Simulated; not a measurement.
# Cost against accuracy in the optics of BaTe

How far do the settings move the optical read-outs of BaTe? The cell comes from an older database entry, whose edges can differ from later determinations, mostly by under a per cent.

Program: an electronic-structure code. Level of theory: DFT, PBE, plane-wave PAW, default files, scalar-relativistic, independent-particle optical response without local fields. Results are calculated unless marked as measured.

The database entry behind the starting cell differs from later determinations by our own check (about 2.5 % short), so it need not match the best structure at ambient conditions.

## (1) The structure

Symmetry: Fm-3m, No. 225, cubic system. The conventional cell has a = 6.820 Å, b = 6.820 Å, c = 6.820 Å, α = 90.00°, β = 90.00°, γ = 90.00°. Nearest to Ba lie 6 Te at 3.41 Å. Nearest to Te lie 6 Ba at 3.41 Å. Farther neighbours and most contacts between anions are not listed.

Coordinates:

```cif
data_structure
_symmetry_space_group_name_H-M 'Fm-3m'
_symmetry_Int_Tables_number 225
_cell_length_a 6.8200
_cell_length_b 6.8200
_cell_length_c 6.8200
_cell_angle_alpha 90.000
_cell_angle_beta 90.000
_cell_angle_gamma 90.000
_cell_volume 317.21
loop_
_atom_site_label
_atom_site_type_symbol
_atom_site_symmetry_multiplicity
_atom_site_Wyckoff_symbol
_atom_site_fract_x
_atom_site_fract_y
_atom_site_fract_z
_atom_site_occupancy
Ba1 Ba 4 a 0.00000 0.00000 0.00000 1
Te1 Te 4 b 0.50000 0.00000 0.00000 1
```

## (2) Spectrum

The spectrum is a sum over vertical transitions between filled and empty bands at the fixed density, so many empty bands are needed.

File input.yaml:

```yaml
crystal:
  lattice:
    - [0.0, 3.41, 3.41]
    - [3.41, 0.0, 3.41]
    - [3.41, 3.41, 0.0]
  atoms:
    - { symbol: Ba, position: [0.0, 0.0, 0.0] }
    - { symbol: Te, position: [0.5, 0.5, 0.5] }
kpoints:
  mp_grid: { grid: [6, 6, 6] }
scf:
  occupations: { method: fixed }
hamiltonian:
  xc: pbe
  pseudopotentials: { kind: paw }
output:
  optics:
    e_range: [0, 20]
    de: 0.05
    sigma: 0.15
    nscf_kmesh: { grid: [8, 8, 8] }
    bands: { spectra_wanted_up_to: 20 }
```

Launch:

```console
> dft run input.yaml --threads 4 --pin off --max-ram 8192MiB --backend cpu --events-out ev --progress --plain --runs-dir out
```

Numbers of over 12 decimals in the logs are rounded to 6 here.

What it wrote:

```text
[...]
Crystal: 2 atoms, lattice volume = 79.304 Å³
Basis set: ecut = 420 eV, 1471 PW (Γ)
Bands: 17, of which v1, the nominal top of the filled ones, is band 13 counted from 1 (12 counted from 0)
[...]
Space group: Fm-3m (ITA 225), of the structure as read, at distance tolerance 4.3e-5 Å
k-points: 16 of 216
[...]
preconditioner: auto → none  [insulator: Δε(μ)=1.403 eV  Ē_g=11.325 eV  n_scr=14 (ndim 8)  ℏωp=15.6 eV  f_vac=0.005  ε∞_Penn≈2.9]
[...]
SCF 1 converged in 7 iterations: F = -12933.041885 eV  dr2 = 8.45e-13
[...]
SCF converged after 7 iterations
Free energy (F): -12933.041885 eV
[...]
Fermi energy:    7.232026 eV
[...]
(head of the table of spectra)
# eps_inf(xx yy zz) = 6.987534 6.987534 6.987534
# eps_inf_bands = all
# eps_inf_summed_bands(xx yy zz) = 6.954382 6.954382 6.954382
# eps_inf_completed(xx yy zz) = 6.987534 6.987534 6.987534
# k_sum = mesh_cells
# eps2_relative_error = 0.0012
# eps_inf_relative_error = 0.0037
# f_sum_n_eff(xx yy zz) = 20.083189 20.083189 20.083189 of n_electrons = 26.000000
# f_sum_n_eff_momentum_only(xx yy zz) = 14.266263 14.266263 14.266263
# n_bands = 52
# n_bands_set_by = photon_energy
# valid_up_to_ev = 25.607168
# evaluated_top_ev = 64.100000
# all_electron_strengths = true
# band_completion = completed
# lanczos_steps = 6
# wanted_up_to_ev = 20.000000
# change_inside_cells = 0.0002 (estimated)
```

The job ended after 5.9 s (4 threads of Intel Xeon 6975P-C (Granite Rapids), shared host; peak memory 0.92 GiB; 22 s of CPU time).

Read-outs, printed or worked out from the files:

* electronic dielectric constant ε∞, mean over x, y and z (by symmetry where fewer were run): 6.988
* absorption onset, first axis (α over 10⁴ cm⁻¹, or the direct gap if that lies higher): 1.769 eV
* main peak of Im epsilon, first axis: 5.148 eV
* photocurrent from vertical transitions in a film 500 nm thick on a perfect mirror (two passes), AM1.5G, no front reflection, all carriers collected: 20.39 mA/cm²
* least direct gap on the mesh: 1.769 eV
* bands summed: 52
* spectra valid up to: 25.61 eV
* program's estimate of the k-sum error in Im epsilon: 0.12 %
* electrons in the f-sum: 20.08

Table of Im ε, any direction by photon energy; read off at these points:

```tsv
photon energy (eV)	Im ε, any direction
1.00	0
1.50	0.00574
2.00	2.54
2.50	3.70
3.00	4.56
3.50	4.84
4.00	6.93
4.50	7.98
5.00	9.27
5.15	9.40
5.50	8.58
6.00	8.38
6.50	6.83
7.00	4.88
7.50	2.62
8.00	1.80
8.50	1.93
9.00	1.49
9.50	1.17
10.00	0.643
10.50	0.432
11.00	0.912
11.20	1.59
11.50	0.964
12.00	0.749
12.50	1.14
13.00	0.842
13.50	1.07
14.00	1.03
14.50	1.25
15.00	1.19
15.50	1.25
16.00	1.50
16.50	1.88
17.00	2.50
17.25	2.61
17.50	2.59
18.00	2.06
18.50	0.565
19.00	0.459
19.50	0.613
20.00	0.777
```

## (3) Spin-orbit coupling

Does spin-orbit coupling matter here? It needs spinor wave functions, so it costs several times more.

This step: DFT, PBE, plane-wave PAW, default files, with spin-orbit coupling, independent-particle optical response without local fields.

input.yaml: that of step 2 with these lines changed.

```diff
@@ -14,3 +14,6 @@
   xc: pbe
-  pseudopotentials: { kind: paw }
+  pseudopotentials: { kind: paw_fr }
+magnetization:
+  noncollinear: true
+  spin_orbit: true
 output:
```

What it wrote:

```text
[...]
Crystal: 2 atoms, lattice volume = 79.304 Å³
Basis set: ecut = 420 eV, 1471 PW (Γ)
Bands: 34, of which v1, the nominal top of the filled ones, is band 26 counted from 1 (25 counted from 0)
[...]
k-points: 16 of 216
[...]
SCF 1 converged in 9 iterations: F = -12940.514444 eV  dr2 = 2.26e-12
[...]
SCF converged after 9 iterations
Magnetization: |M| = 0.0000 μB,  M = (+0.0000, +0.0000, +0.0000) μB
[...]
Free energy (F): -12940.514444 eV
[...]
Fermi energy:    7.508553 eV
[...]
(head of the table of spectra)
# eps_inf(xx yy zz) = 7.084353 7.084353 7.084353
# eps_inf_bands = all
# eps_inf_summed_bands(xx yy zz) = 7.051064 7.051064 7.051064
# eps_inf_completed(xx yy zz) = 7.084353 7.084353 7.084353
# k_sum = mesh_cells
# eps2_relative_error = 0.0010
# eps_inf_relative_error = 0.0038
# f_sum_n_eff(xx yy zz) = 20.076117 20.076117 20.076117 of n_electrons = 26.000000
# f_sum_n_eff_momentum_only(xx yy zz) = 14.246652 14.246652 14.246652
# n_bands = 104
# n_bands_set_by = photon_energy
# valid_up_to_ev = 25.517126
# evaluated_top_ev = 64.900000
# all_electron_strengths = true
# band_completion = completed
# lanczos_steps = 6
# wanted_up_to_ev = 20.000000
# change_inside_cells = 0.0002 (estimated)
```

It took 48 s on 4 threads; peak memory 2.1 GiB.

This step gave:

| Property | Result |
| --- | --- |
| electronic dielectric constant ε∞, mean over x, y and z (by symmetry where fewer were run) | 7.084 |
| absorption onset, first axis (α over 10⁴ cm⁻¹, or the direct gap if that lies higher) | 1.478 eV |
| main peak of Im epsilon, first axis | 5.190 eV |
| photocurrent from vertical transitions in a film 500 nm thick on a perfect mirror (two passes), AM1.5G, no front reflection, all carriers collected | 29.00 mA/cm² |
| least direct gap on the mesh | 1.478 eV |
| bands summed | 104 |
| spectra valid up to | 25.52 eV |
| program's estimate of the k-sum error in Im epsilon | 0.1 % |

The runs together. The Im ε by photon energy; read off at these points:

```tsv
photon energy (eV)	base run	spin-orbit coupling
1.00	0	0
1.50	0.00574	0.591
2.00	2.54	2.19
2.50	3.70	3.71
3.00	4.56	4.54
3.50	4.84	5.27
4.00	6.93	6.64
4.50	7.98	7.94
5.00	9.27	8.84
5.15	9.40	9.07
5.20	9.39	9.09
5.50	8.58	8.24
6.00	8.38	8.07
6.50	6.83	6.81
7.00	4.88	4.73
7.50	2.62	3.17
8.00	1.80	1.97
8.50	1.93	1.87
9.00	1.49	1.53
9.50	1.17	1.17
10.00	0.643	0.688
10.50	0.432	0.457
11.00	0.912	1.10
11.20	1.59	1.14
11.50	0.964	0.998
12.00	0.749	0.717
12.50	1.14	1.17
13.00	0.842	1.08
13.50	1.07	1.31
14.00	1.03	1.14
14.50	1.25	1.27
15.00	1.19	1.09
15.50	1.25	1.28
16.00	1.50	1.60
16.50	1.88	2.02
17.00	2.50	2.19
17.25	2.61	2.12
17.50	2.59	1.85
18.00	2.06	1.02
18.50	0.565	1.16
19.00	0.459	1.20
19.50	0.613	0.932
20.00	0.777	0.585
```

ε∞ goes from 6.99 to 7.08, the least direct gap goes from 1.77 to 1.48 eV, the onset goes from 1.77 to 1.48 eV and the main peak goes from 5.15 to 5.19 eV, at 8.1 times the base run's time.

## (4) Outcome

```
electronic dielectric constant ε∞, mean over x, y and z (by symmetry where fewer were run) (independent particles)                                  : 6.99
absorption onset, first axis (α over 10⁴ cm⁻¹, or the direct gap if that lies higher)                                                               : 1.77 eV
main peak of Im epsilon, first axis                                                                                                                 : 5.15 eV
photocurrent from vertical transitions in a film 500 nm thick on a perfect mirror (two passes), AM1.5G, no front reflection, all carriers collected : 20.4 mA/cm²
```

What this shows: ε∞ moves in “spin-orbit coupling” (+1 %). Lines 0.15 eV wide carry a tail of absorption under the direct gap, past the threshold already at 1.70 eV. Excitons and phonon-assisted transitions are missing, and so are local fields; PBE gaps are as a rule too small, which pulls the onset down and ε∞ up. In the base run ε includes the program's bounded estimate of what the bands above those summed add. Spin-orbit coupling is left out of the base run although heavy atoms are present.

[Logs are printed without paths, hosts, clocks, repeated set-up lines and the standing remarks that a program may print on its own settings, such as how far it seeks lower states.]

[Hosts, paths, dates, database ids (printed as entryN), source tags and the programs' standing remarks are cut or masked in the printed files.]
